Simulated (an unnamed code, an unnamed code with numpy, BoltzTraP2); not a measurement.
## SiC (Moissanite 6H): |S| of holes against n = N_ionised, fitted and tested on a withheld row

The database entry behind the starting cell differs from later determinations by our own check (an axis about 0.5 % long against later determinations), so it need not match the best structure at ambient conditions.

System: SiC (Moissanite 6H), 6 Si and 6 C in the cell, space group P6_3mc. Cell as run: a = 3.095, b = 3.095, c = 15.170 Å, angles 90.0, 90.0, 120.0°, 12 atoms. From the study “What limits the mobility in SiC (Moissanite 6H)”.

Method: DFT PBEsol, scalar-relativistic, plane waves, PAW (unnamed code). Settings shared by all rows: cutoff 420 eV. The relaxation-time mobilities include in-scattering, computed again from the inputs after a first pass without it. The continuum model cannot tell whether a carrier traps itself on a few atoms, as holes do in many halides and oxides. Two models stand side by side: the polaron model dresses the carrier and counts polar modes alone, while the relaxation-time model keeps the bare mass and adds acoustic and impurity scattering, so their mobilities need not agree. Hellwarth's formula also reads low where kT is well under the phonon energy, by about 3kT/2ħω. These are closed-form models on parabolic, isotropic bands, good for trends.

Parabolic valleys; elastic rates added, polar scattering with in-scattering (Rode's ladder).

The table, with one value held back:

| n = N_ionised (cm⁻³) | \|S\| of holes (μV/K) |
| --- | --- |
| 1.000e15 | 1178 |
| 1.000e16 | 983 |
| 1.000e17 | 796 |
| 1.000e18 | 619 |
| 1.000e19 | ? |
| 1.000e20 | 229 |

**Question.** What |S| of holes should the row at n = N_ionised = 1.000e19 cm⁻³ hold? Fit a suitable law to the other rows.

**Law.** For a non-degenerate semiconductor the Seebeck coefficient moves by (k/e) ln 10 = 198 μV/K for each decade of carriers, a straight line in log10 n. Only rows with |S| over 200 μV/K (a picked bound, near the onset of degeneracy) and past any maximum of |S| are used. In symbols, S = c0 + c1 log10 n, with |S| of holes in μV/K.

**Fit.** Least squares on 5 rows: the means are 17.2 for log10 n and 761 for the value; the sums about the means are Sxx = 14.8 and Sxy = -2794. So c1 = Sxy/Sxx = -188.78 and c0 = 761 − c1 × 17.2 = 4008.08.

```csv
n = N_ionised (cm⁻³),log10 n,computed,fit,computed − fit
1.000e15,15,1178,1176.4,1.6
1.000e16,16,983,987.6,-4.6
1.000e17,17,796,798.8,-2.8
1.000e18,18,619,610.0,9.0
1.000e20,20,229,232.5,-3.5
```

The slope is -189 μV/K a decade, 95 % of the non-degenerate 198.

**Prediction.** At n = N_ionised = 1.000e19 cm⁻³, log10 n = 19, so the law predicts 421.3 μV/K. The computed value is 436 μV/K, 14.7 above the prediction (3.5 % of it). The row lies between fitted rows, so this is an interpolation. The miss is 3 times the rms residual of the fit, 5.0.

Wall times in the study that this comes from, which may hold more runs than are used here (PBEsol, SiC, 12 atoms), all on 4 threads of Arm Neoverse V2, shared host:

| program | run | k-mesh | cutoff | dense mesh | runs | wall time |
| --- | --- | --- | --- | --- | --- | --- |
| unnamed code | SCF | 6×6×2 | 420 eV | – | 1 | 1.7 s |
| unnamed code | relaxation of atoms | 12×12×2 | 420 eV | – | 1 | 18 s |
| unnamed code | SCF | 12×12×2 | 420 eV | – | 1 | 8.7 s |
| unnamed code | SCF, dense-mesh levels and bands, from a saved state | 12×12×2 | 420 eV | 18×18×4 | 1 | 20 s |
| unnamed code | SCF and states at listed k-points, from a saved state | 12×12×2 | 420 eV | – | 3 | 6.2 to 15 s each |
| BoltzTraP2 | BoltzTraP2 interpolation and integration | – | – | 18×18×4 | 1 | 4.2 s |
| unnamed code | relaxation of atoms and states at listed k-points | 9×9×2 | 420 eV | – | 6 | 5.4 to 20 s each |
| unnamed code | DFPT phonons | 12×12×2 | 420 eV | – | 1 | 2.5 min |

[Launcher and loader lines and one remark on files are left out of these logs.]

[Logs are printed without paths, hosts, clocks, repeated set-up lines and the standing remarks that a program may print on its own settings, such as how far it seeks lower states.]

[Hosts, paths, dates, database ids (printed as entryN), source tags and the programs' standing remarks are cut or masked in the printed files.]
